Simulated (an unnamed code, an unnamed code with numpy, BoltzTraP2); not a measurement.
# Band extrema and thermoelectric coefficients of Ca2Si, part 2 of 2

How do electrons and holes move in Ca2Si? Find the band edges, their curvature and the transport coefficients against doping.

unnamed code; DFT LDA, scalar-relativistic, plane waves, PAW.

So far, gap on the ground-state mesh (eV): step 2 (a first look on a coarse mesh) 0.498; step 3 (relaxing the structure) 0.402; step 4 (tight relaxation) 0.401. The relaxed cell has a = 7.002 Å (conventional setting).

### 6. Effective masses

Central differences along 13 directions give the curvature at each extremum. Two step lengths are used, which the caption names.

Input file input.yaml:

```yaml
crystal:
  lattice:
    - [0.0, 3.5012253179, 3.5012253179]
    - [3.5012253179, 0.0, 3.5012253179]
    - [3.5012253179, 3.5012253179, 0.0]
  atoms:
    - { symbol: Ca, position: [0.75, 0.75, 0.75] }
    - { symbol: Ca, position: [0.25, 0.25, 0.25] }
    - { symbol: Si, position: [0.0, 0.0, 0.0] }
kpoints:
  mp_grid: { grid: [8, 8, 8] }
hamiltonian:
  xc: lda
scf:
  occupations: { method: gaussian, width: 0.01 }
  n_extra_bands: 9
output:
  eigenvalues: true
  eigenstates:
    kpoints:
      - [0.0, -0.5, -0.5]
      - [0.0, -0.495542101, -0.495542101]
      - [0.004457899, -0.5, -0.495542101]
      - [0.004457899, -0.495542101, -0.5]
      - [0.00315221, -0.49684779, -0.493695579]
      - [-0.00315221, -0.49684779, -0.5]
      - [0.00315221, -0.493695579, -0.49684779]
      - [-0.00315221, -0.5, -0.49684779]
      [... 98 more points cut here ...]
checkpoint:
  read: start.run
  write: ck
  compress: false
  write_wavefunctions: false
  write_every: 100000
```

On the command line:

```sh
dft run input.yaml --threads 2 --pin off --max-ram 5120MiB --backend cpu --events-out ev --progress --plain --runs-dir out
```

Numbers of over 12 decimals in the logs are rounded to 6 here.

The program printed:

```text
[...]
Crystal: 3 atoms, lattice volume = 85.840 Å³
Basis set: ecut = 420 eV, 1687 PW (Γ)
Bands: 21, of which v1, the nominal top of the filled ones, is band 12 counted from 1 (11 counted from 0)
Symmetry: 48 space group operations
[...]
k-points: 29 of 512
[...]
SCF iter   2: F=-4155.329494 eV  HF=-4155.329494 eV  |F-HF|=7.28e-12  |Δ(HF+E_count)|=   5.00e-8  Δρ=1.78e-7  dr2=1.23e-11  ethr=1.00e-12  ⟨swp⟩=5.8  Hψ=2237  notcnv=0
SCF 1 converged in 2 iterations: F = -4155.329494 eV  dr2 = 1.23e-11
[...]
SCF converged after 2 iterations
Free energy (F): -4155.329494 eV
[...]
Internal energy: -4155.329494 eV  (E = F + TS)
E sigma→0 (E₀):  -4155.329494 eV
Fermi energy:    5.671892 eV
[...]
--- Band table (eV; the first three rows and the last of 29) ---
  k-point 0: bands = [... 8 lower, -1.2458, 4.9466, 4.9466, 4.9466, 7.1766, 7.1766, 7.3569, 10.4557, ... 5 higher]
  k-point 1: bands = [... 8 lower, -1.1484, 4.6118, 5.0005, 5.0005, 7.2298, 7.2298, 7.8934, 9.9239, ... 5 higher]
  k-point 2: bands = [... 8 lower, -0.8948, 4.0545, 5.1350, 5.1350, 7.3968, 7.3968, 8.6036, 9.5024, ... 5 higher]
  k-point 28: bands = [... 8 lower, -0.2395, 4.1884, 4.1884, 5.1419, 6.4728, 8.0068, 8.0068, 8.9029, ... 5 higher]
```

Run time: 3.8 s. Hardware: 2 threads of Arm Neoverse V2, shared host; peak memory 0.33 GiB.

Numbers from this step:

| Item | Value |
| --- | --- |
| gap | 0.4009 eV |
| least direct gap at the extrema | 0.4009 eV |

Principal masses from central differences at 0.008 and 0.03 1/Å; none where several bands meet, where no mass tensor could be fitted or where the gap at the point is too small for a parabola. Band extrema:

```csv
band,point,k1,k2,k3,valleys in the zone,degeneracy,E - E_VBM (eV),direct gap there (eV),m1 (m_e),m2 (m_e),m3 (m_e),DOS mass of one valley (m_e),conductivity mass (m_e),non-parabolicity (1/eV)
conduction,X,0,-0.5,-0.5,3,1,0.4009,0.4009,0.324,0.324,0.508,0.376,0.368,-
valence,X,0,-0.5,-0.5,3,2,0,0.4009,-,-,-,-,-,-
```

Cartesian directions of the cell. Directional masses, by row:

```csv
band,point,branch from the edge,offset from the edge (eV),m along 100 (m_e),m along 010 (m_e),m along 001 (m_e),m along 110 (m_e),m along 101 (m_e),m along 011 (m_e),m along 111 (m_e)
conduction,X,1,0,0.508,0.323,0.323,0.395,0.395,0.324,0.368
valence,X,1,0,2.42,0.415,0.415,0.734,0.734,19.2,5.76
valence,X,2,0,2.42,0.278,0.278,0.497,0.497,0.169,0.244
```

The band alignment (eV, zero at the valence-band maximum):

```csv
,energy (eV)
conduction X,0.40
valence X,0.00
valence X,0.00
```

The refined gap is 0.401 eV, within a few meV of the value on the ground-state mesh.

### 7. Transport from the interpolated bands

Boltzmann transport with one relaxation time: doping only moves the chemical potential, and τ drops out of the Seebeck and Hall coefficients.

This step: DFT LDA, scalar-relativistic, plane waves, PAW (unnamed code with numpy post-processing).

Numbers from this step:

| Property | Result |
| --- | --- |
| hole density-of-states mass at 300 K | 8.46 m_e, all valleys |
| electron density-of-states mass at 300 K | 0.897 m_e, all valleys; rough where light |
| gap used | 0.4009 eV |

Rigid bands, constant relaxation time; rows that the mesh does not resolve are left out; x, y and z agree. Transport, by row, the first 40 of 48 rows:

```csv
T (K),"doping (cm^-3, + holes)",mu - E_VBM (eV),S x (uV/K),sigma/tau x (1/(Ω m s)),kappa_e/tau x (W/(m K s)),S² sigma/tau x (W/(m K² s)),"R_H, B along z (cm³/C)",Lorenz number (1e-8 V²/K²),conductivity mass (m_e),minority/majority carriers,mean S with tau ~ 1/DOS (uV/K)
300,-1.00e21,0.6931,-38.6,3.72e19,2.66e14,5.54e10,-0.00615,2.38,0.757,1.40e-12,-12.4
300,-3.00e20,0.5516,-69.5,1.38e19,9.47e13,6.68e10,-0.0204,2.28,0.612,1.10e-9,-30.1
300,-1.00e20,0.4743,-119.3,5.28e18,3.34e13,7.51e10,-0.0619,2.11,0.534,6.60e-8,-70
300,-3.00e19,0.4209,-198.5,1.71e18,1.00e13,6.74e10,-0.207,1.96,0.494,1.70e-6,-142.3
300,-1.00e19,0.3852,-284.4,5.86e17,3.33e12,4.74e10,-0.623,1.89,0.481,2.10e-5,-225.4
300,-3.00e18,0.3514,-384.7,1.78e17,1.01e12,2.63e10,-2.08,1.9,0.475,2.60e-4,-324.6
300,-1.00e18,0.3223,-476.7,5.96e16,3.86e11,1.36e10,-6.21,2.15,0.474,0.0024,-417.7
300,-1.00e17,0.2671,-548.2,7.64e15,4.63e11,2.30e9,-44.9,20.2,-,0.17,-595.9
300,1.00e17,0.2209,425.8,4.14e15,7.97e11,7.52e8,-14.1,64.1,-,0.17,-617.8
300,1.00e18,0.166,737.4,2.47e16,2.34e11,1.34e10,2.67,3.15,1.14,0.0024,466.9
300,3.00e18,0.1377,651.9,7.36e16,3.51e11,3.13e10,0.926,1.59,1.15,2.70e-4,564.3
300,1.00e19,0.1065,549.3,2.45e17,1.03e12,7.39e10,0.279,1.41,1.15,2.40e-5,485.8
300,3.00e19,0.0778,455,7.33e17,3.06e12,1.52e11,0.0932,1.39,1.15,2.60e-6,393.7
300,1.00e20,0.0459,352.3,2.42e18,1.02e13,3.00e11,0.0281,1.4,1.17,2.30e-7,291.1
300,3.00e20,0.0151,260.5,7.02e18,3.00e13,4.77e11,0.00946,1.43,1.2,2.30e-8,199.2
300,1.00e21,-0.0233,166.3,2.10e19,9.44e13,5.82e11,0.003,1.5,1.34,1.60e-9,104.4
600,-1.00e21,0.6805,-75.2,3.60e19,4.84e14,2.04e11,-0.00623,2.24,0.782,4.30e-6,-26.8
600,-3.00e20,0.5306,-130.4,1.30e19,1.65e14,2.21e11,-0.0208,2.11,0.652,2.60e-4,-70.4
600,-1.00e20,0.4398,-199.7,4.77e18,6.16e13,1.90e11,-0.0623,2.15,0.593,0.0045,-135.7
600,-3.00e19,0.3667,-271.7,1.60e18,3.66e13,1.19e11,-0.19,3.8,-,0.059,-221.4
600,-1.00e19,0.322,-268.7,7.87e17,4.84e13,5.69e10,-0.362,10.3,-,0.31,-283.4
600,-3.00e18,0.3005,-212.8,5.86e17,6.06e13,2.65e10,-0.434,17.3,-,0.69,-312.3
600,-1.00e18,0.294,-184.2,5.43e17,6.46e13,1.84e10,-0.442,19.8,-,0.88,-320.4
600,-1.00e17,0.2911,-169.3,5.27e17,6.63e13,1.51e10,-0.443,21,-,0.99,-324
600,1.00e17,0.2904,-165.8,5.23e17,6.67e13,1.44e10,-0.443,21.2,-,0.99,-324.7
600,1.00e18,0.2875,-149.5,5.09e17,6.83e13,1.14e10,-0.441,22.4,-,0.88,-328.1
600,3.00e18,0.2811,-109.3,4.82e17,7.17e13,5.76e9,-0.428,24.8,-,0.69,-335
600,1.00e19,0.2603,51.7,4.42e17,7.76e13,1.18e9,-0.309,29.3,-,0.31,-350.3
600,3.00e19,0.2194,338.9,5.70e17,6.17e13,6.55e10,-0.0148,18,-,0.065,-310.1
600,1.00e20,0.1598,412,1.48e18,3.22e13,2.52e11,0.0361,3.62,1.91,0.0066,43.1
600,3.00e20,0.1021,339.8,4.26e18,3.67e13,4.92e11,0.0143,1.44,1.99,7.30e-4,239
600,1.00e21,0.0356,241.4,1.34e19,9.73e13,7.80e11,0.00457,1.21,2.11,6.00e-5,194.4
900,-1.00e21,0.6587,-108.1,3.42e19,6.49e14,4.00e11,-0.00633,2.11,0.824,8.80e-4,-45.8
900,-3.00e20,0.4977,-172,1.23e19,2.71e14,3.64e11,-0.0204,2.45,0.704,0.023,-106.7
900,-1.00e20,0.404,-204,5.47e18,2.48e14,2.27e11,-0.0465,5.05,-,0.19,-168
900,-3.00e19,0.3565,-176.7,3.61e18,3.13e14,1.13e11,-0.064,9.62,-,0.59,-204.4
900,-1.00e19,0.3421,-153.7,3.24e18,3.40e14,7.65e10,-0.0672,11.7,-,0.84,-215.4
900,-3.00e18,0.337,-143.6,3.13e18,3.50e14,6.44e10,-0.0677,12.4,-,0.95,-219.1
900,-1.00e18,0.3356,-140.4,3.10e18,3.53e14,6.11e10,-0.0678,12.7,-,0.98,-220.2
900,-1.00e17,0.335,-139,3.08e18,3.54e14,5.96e10,-0.0678,12.8,-,1,-220.6
```

Mean of the diagonal. The Seebeck coefficient by p-type doping:

```csv
p-type doping (cm^-3),300 K (μV/K),600 K (μV/K),900 K (μV/K)
1.0e17,426,-166,-139
1.0e18,737,-150,-137
3.0e18,652,-109,-134
1.0e19,549,51.7,-122
3.0e19,455,339,-82.2
1.0e20,352,412,75.3
3.0e20,260,340,275
1.0e21,166,241,270
```

The density of states has structure finer than the step of the table below, so its rows give means over 0.1 eV, whole bins alone (the curve runs from -1.5 to 1.9 eV). Peaks (eV: height): -0.38: 6.43, -0.12: 13.4, 1.72: 3.01.

Density of states against energy, zero at the valence-band maximum; means over each step:

energy (eV), density of states (states/eV/cell) and a bar:
```
     -1.4        1.2 ####
     -1.3        0.5 ##
     -1.2        1.0 ####
     -1.1        1.1 ####
     -1.0        1.3 ####
     -0.9        1.4 #####
     -0.8        1.6 ######
     -0.7        1.7 ######
     -0.6        1.9 #######
     -0.5        3.0 ##########
     -0.4        5.7 ####################
     -0.3        4.8 ################
     -0.2        7.8 ###########################
     -0.1        8.7 ##############################
      0.0        1.0 ###
      0.1        0.0 
      0.2        0.0 
      0.3        0.0 
      0.4        0.0 
      0.5        0.2 #
      0.6        0.4 #
      0.7        0.6 ##
      0.8        0.8 ###
      0.9        1.1 ####
      1.0        1.7 ######
      1.1        1.6 ######
      1.2        1.5 #####
      1.3        1.4 #####
      1.4        1.4 #####
      1.5        1.4 #####
      1.6        1.5 #####
      1.7        2.3 ########
      1.8        2.9 ##########
```

The hot, lightly doped rows show conduction by both carriers. Its onset is set by the gap, which a semilocal level does not get right.

Settings: bands on 14×14×14 points, 692 star functions (5 a point), sums on 90×90×90; no shift of the gap.

The thermal density-of-states mass of electrons, 0.90 mₑ, differs from 0.78 mₑ from the curvature and the valley count: higher valleys or non-parabolic bands add states within kT.

### 8. BoltzTraP2

A public code on the same bands checks the own sums.

This step: DFT LDA, scalar-relativistic, plane waves, PAW; rigid bands, constant relaxation time (BoltzTraP2 26.3.1).

On the command line:

```sh
btp2 -vv -n 2 interpolate -m 5 -e -0.1 -E 0.1 boltztrap.boltztrap
btp2 -vv -n 2 integrate interpolation.bt2 200:900:200
```

The program printed:

```text
[... loader messages cut ...]
INFO    │ successfully loaded a VASP calculation
INFO    │ Fermi energy: 0.208438
INFO    │ Number of independent second-order linear response tensors: 1
INFO    │ Nvalence (before BANDANA) = 24.0
INFO    │ BANDANA output
INFO    │ 9 0.125015 0.181784 True
INFO    │ 10 0.154592 0.201068 True
INFO    │ 11 0.181784 0.201068 True
INFO    │ 12 0.215802 0.287800 True
INFO    │ 13 0.259799 0.297940 True
INFO    │ 14 0.270362 0.324415 True
INFO    │ Nvalence (after BANDANA chops off low and high lying bands) = 6.0
INFO    │ there are 104 irreducible k points in the input
INFO    │ 520 irreducible k points have been requested
INFO    │ 48 unique rotations
INFO    │ 24960 total k points in the sphere
INFO    │ 653 irreducible k points have been generated
INFO    │ the interpolation took 0.0842 s
INFO    │ about to save the results to <dir>
INFO    │ saving the results took 0.0326 s
INFO    │ successfully loaded a BT2 calculation
INFO    │ Fermi energy: 0.208438
INFO    │ sucessfully loaded interpolation.bt2
INFO    │ rebuilding the bands took 0.24 s
INFO    │ computing the DOS took 0.183 s
INFO    │ smoothing the DOS took 0.000628 s
INFO    │ Temperatures: [200. 400. 600. 800.]
INFO    │ Fermi level from DFT: 0.208438
INFO    │ Refined Fermi level: 0.208646
INFO    │ Intrinsic chemical potential for each T: [0.20864575 0.20864575 0.21174995 0.21285509]
INFO    │ Chemical potentials: [0.14833206 0.14864867 0.14896528 0.14928189 0.14959849 0.1499151
INFO    │  ...
INFO    │ computing the FD moments took 0.16 s
INFO    │ trace output file: interpolation.trace
INFO    │ conductivity/seebeck output file: interpolation.condtens
INFO    │ Hall coefficient output file: interpolation.halltens
INFO    │ JSON output file: interpolation.btj
```

It took 3.8 s on 2 threads; peak memory 0.36 GiB; 4.1 s of CPU time.

Resolved: 1.6 or more steps of the interpolation mesh to the thermal or Fermi wavevector, and some 400 points in the thermal shell; interpolated between the rows of .condtens and .halltens to the stated doping; x, y and z agree. Transport, by row, the first 40 of 48 rows:

```csv
T (K),"doping (cm^-3, + holes)",mu - E_VBM (eV),S x (uV/K),sigma/tau x (1/(Ω m s)),kappa_e/tau x (W/(m K s)),"R_H xyz, B along z (cm³/C)",resolved by the mesh
200,-1.00e21,0.6959,-30.3,3.77e19,1.84e14,-0.00608,yes
200,-3.00e20,0.556,-50.7,1.38e19,6.68e13,-0.0205,no
200,-1.00e20,0.481,-83.9,5.45e18,2.38e13,-0.0617,no
200,-3.00e19,0.432,-150.1,1.72e18,7.46e12,-0.216,no
200,-1.00e19,0.4032,-224,6.05e17,2.46e12,-0.64,no
200,-1.00e18,0.3589,-412.9,6.32e16,2.41e11,-6.26,no
200,1.00e18,0.0983,698.9,2.96e16,8.92e10,2.47,yes
200,1.00e19,0.0584,500.5,2.97e17,8.96e11,0.247,yes
200,3.00e19,0.0391,405.8,8.90e17,2.70e12,0.082,yes
200,1.00e20,0.0169,302.4,2.96e18,9.16e12,0.0245,yes
200,3.00e20,-0.0056,210.1,8.70e18,2.84e13,0.00821,yes
200,1.00e21,-0.037,125.2,2.52e19,9.10e13,0.00263,no
400,-1.00e21,0.6902,-51,3.72e19,3.43e14,-0.00611,yes
400,-3.00e20,0.5466,-91.5,1.35e19,1.21e14,-0.0206,yes
400,-1.00e20,0.4654,-150.4,5.08e18,4.17e13,-0.0625,no
400,-3.00e19,0.4046,-236,1.61e18,1.28e13,-0.211,yes
400,-1.00e19,0.3606,-322.2,5.50e17,4.75e12,-0.632,yes
400,-1.00e18,0.2866,-399.6,7.56e16,4.40e12,-4.26,no
400,1.00e18,0.2321,252.2,4.05e16,7.45e12,-2.09,yes
400,1.00e19,0.1609,572.9,2.03e17,2.46e12,0.301,yes
400,3.00e19,0.123,490.3,6.00e17,3.48e12,0.107,yes
400,1.00e20,0.0809,388.5,1.98e18,1.01e13,0.0326,yes
400,3.00e20,0.0412,295.7,5.79e18,2.95e13,0.0111,yes
400,1.00e21,-0.0059,197.7,1.77e19,9.36e13,0.00351,yes
600,-1.00e21,0.6807,-75.2,3.62e19,4.83e14,-0.0062,yes
600,-3.00e20,0.531,-130.8,1.30e19,1.65e14,-0.0208,yes
600,-1.00e20,0.4399,-199.8,4.76e18,6.18e13,-0.0626,yes
600,-3.00e19,0.3666,-271.3,1.60e18,3.68e13,-0.192,yes
600,-1.00e19,0.3219,-267.2,7.85e17,4.87e13,-0.363,yes
600,-1.00e18,0.2939,-180.8,5.43e17,6.47e13,-0.441,no
600,1.00e18,0.2868,-142.7,5.06e17,6.88e13,-0.438,no
600,1.00e19,0.2602,55,4.43e17,7.74e13,-0.304,yes
600,3.00e19,0.2194,339.2,5.72e17,6.16e13,-0.0132,yes
600,1.00e20,0.1599,411.7,1.49e18,3.22e13,0.0363,yes
600,3.00e20,0.1022,339.5,4.27e18,3.68e13,0.0144,yes
600,1.00e21,0.0356,241,1.34e19,9.75e13,0.0046,yes
800,-1.00e21,0.6672,-97.8,3.50e19,5.97e14,-0.00628,yes
800,-3.00e20,0.5096,-161.9,1.24e19,2.20e14,-0.0208,yes
800,-1.00e20,0.4123,-215.7,4.90e18,1.45e14,-0.0555,yes
800,-3.00e19,0.3522,-205.9,2.59e18,1.84e14,-0.0973,yes
```

Where its mesh resolves the carriers it lies within 4 µV/K of the own sums, in the mean over directions.

### 9. Transport again, with the gap or the interpolation changed

Another number of star functions tests whether the interpolation has settled.

This step: DFT LDA, scalar-relativistic, plane waves, PAW (unnamed code with numpy post-processing).

This step gave:

| Quantity | Value |
| --- | --- |
| hole density-of-states mass at 300 K | 8.48 m_e, all valleys |
| electron density-of-states mass at 300 K | 0.905 m_e, all valleys; rough where light |

Mean of the diagonal. The Seebeck coefficient by n-type doping:

```csv
n-type doping (cm^-3),300 K (μV/K),600 K (μV/K),900 K (μV/K)
1.0e17,-546,-168,-138
1.0e18,-476,-183,-140
3.0e18,-384,-212,-143
1.0e19,-284,-268,-153
3.0e19,-198,-271,-176
1.0e20,-119,-199,-204
3.0e20,-69.4,-130,-172
1.0e21,-38.3,-75.2,-108
```

Mean of the diagonal. Table of Seebeck coefficient by p-type doping:

```csv
p-type doping (cm^-3),300 K (μV/K),600 K (μV/K),900 K (μV/K)
1.0e17,423,-165,-138
1.0e18,737,-149,-137
3.0e18,651,-108,-134
1.0e19,549,52,-121
3.0e19,454,338,-81.7
1.0e20,352,412,75.6
3.0e20,260,339,275
1.0e21,166,241,270
```

The hot, lightly doped rows show conduction by both carriers. Its onset is set by the gap, which a semilocal level does not get right.

Settings: bands on 14×14×14 points, 300 star functions (2 a point), sums on 63×63×63; no shift of the gap.

For p-type 1e18 cm⁻³ at 900 K the Seebeck coefficient goes from -137 to -137 µV/K.

### 10. Summary of results

```yaml
gap: 0.401 eV, direct
valence_band_maximum: X
conduction_band_minimum: X
electron_masses_m: 0.324, 0.324, 0.508
electron_valleys: 3
hole_valleys: 3
hole_masses_along_100_from_the_top_branch_down_m: 2.42, 2.42
hole_masses_along_111_from_the_top_branch_down_m: 5.76, 0.244
seebeck_coefficient_at_300_k_n_type_1e19_cm_minus3_x_y_z: -284, -284, -284 µV/K
seebeck_coefficient_at_300_k_p_type_1e19_cm_minus3_x_y_z: 549, 549, 549 µV/K
```

**Reading.** Ca2Si has a direct gap of 0.40 eV at this level, from X to X, with conductivity masses of 0.37 mₑ (from the curvature) for electrons and 1.1 mₑ (thermal average) for holes. The thermal electron mass at 300 K is 0.47 mₑ, far from the curvature value, so the band is not a simple parabola over kT or further valleys take part. The conduction valley is anisotropic: its heaviest mass is 1.6 times its lightest. The valence top is 2-fold degenerate, so holes have several branches whose masses depend on direction. At 1e20 cm⁻³ and 300 K the power factor over τ is larger for holes, by a factor of 4.0; equal relaxation times are assumed, which favours heavy bands. At low doping and high temperature, carriers excited across this gap cut the Seebeck coefficient and raise the Lorenz number. BoltzTraP2 and the finer own interpolation differ by 0 µV/K in the median over 10 shared points, 3 at most. Semilocal functionals usually give gaps that are too small, and light masses that are too light along with them.

[Launcher and loader lines and one remark on files are left out of these logs.]

[Logs are printed without paths, hosts, clocks, repeated set-up lines and the standing remarks that a program may print on its own settings, such as how far it seeks lower states.]

[Hosts, paths, dates, database ids (printed as entryN), source tags and the programs' standing remarks are cut or masked in the printed files.]
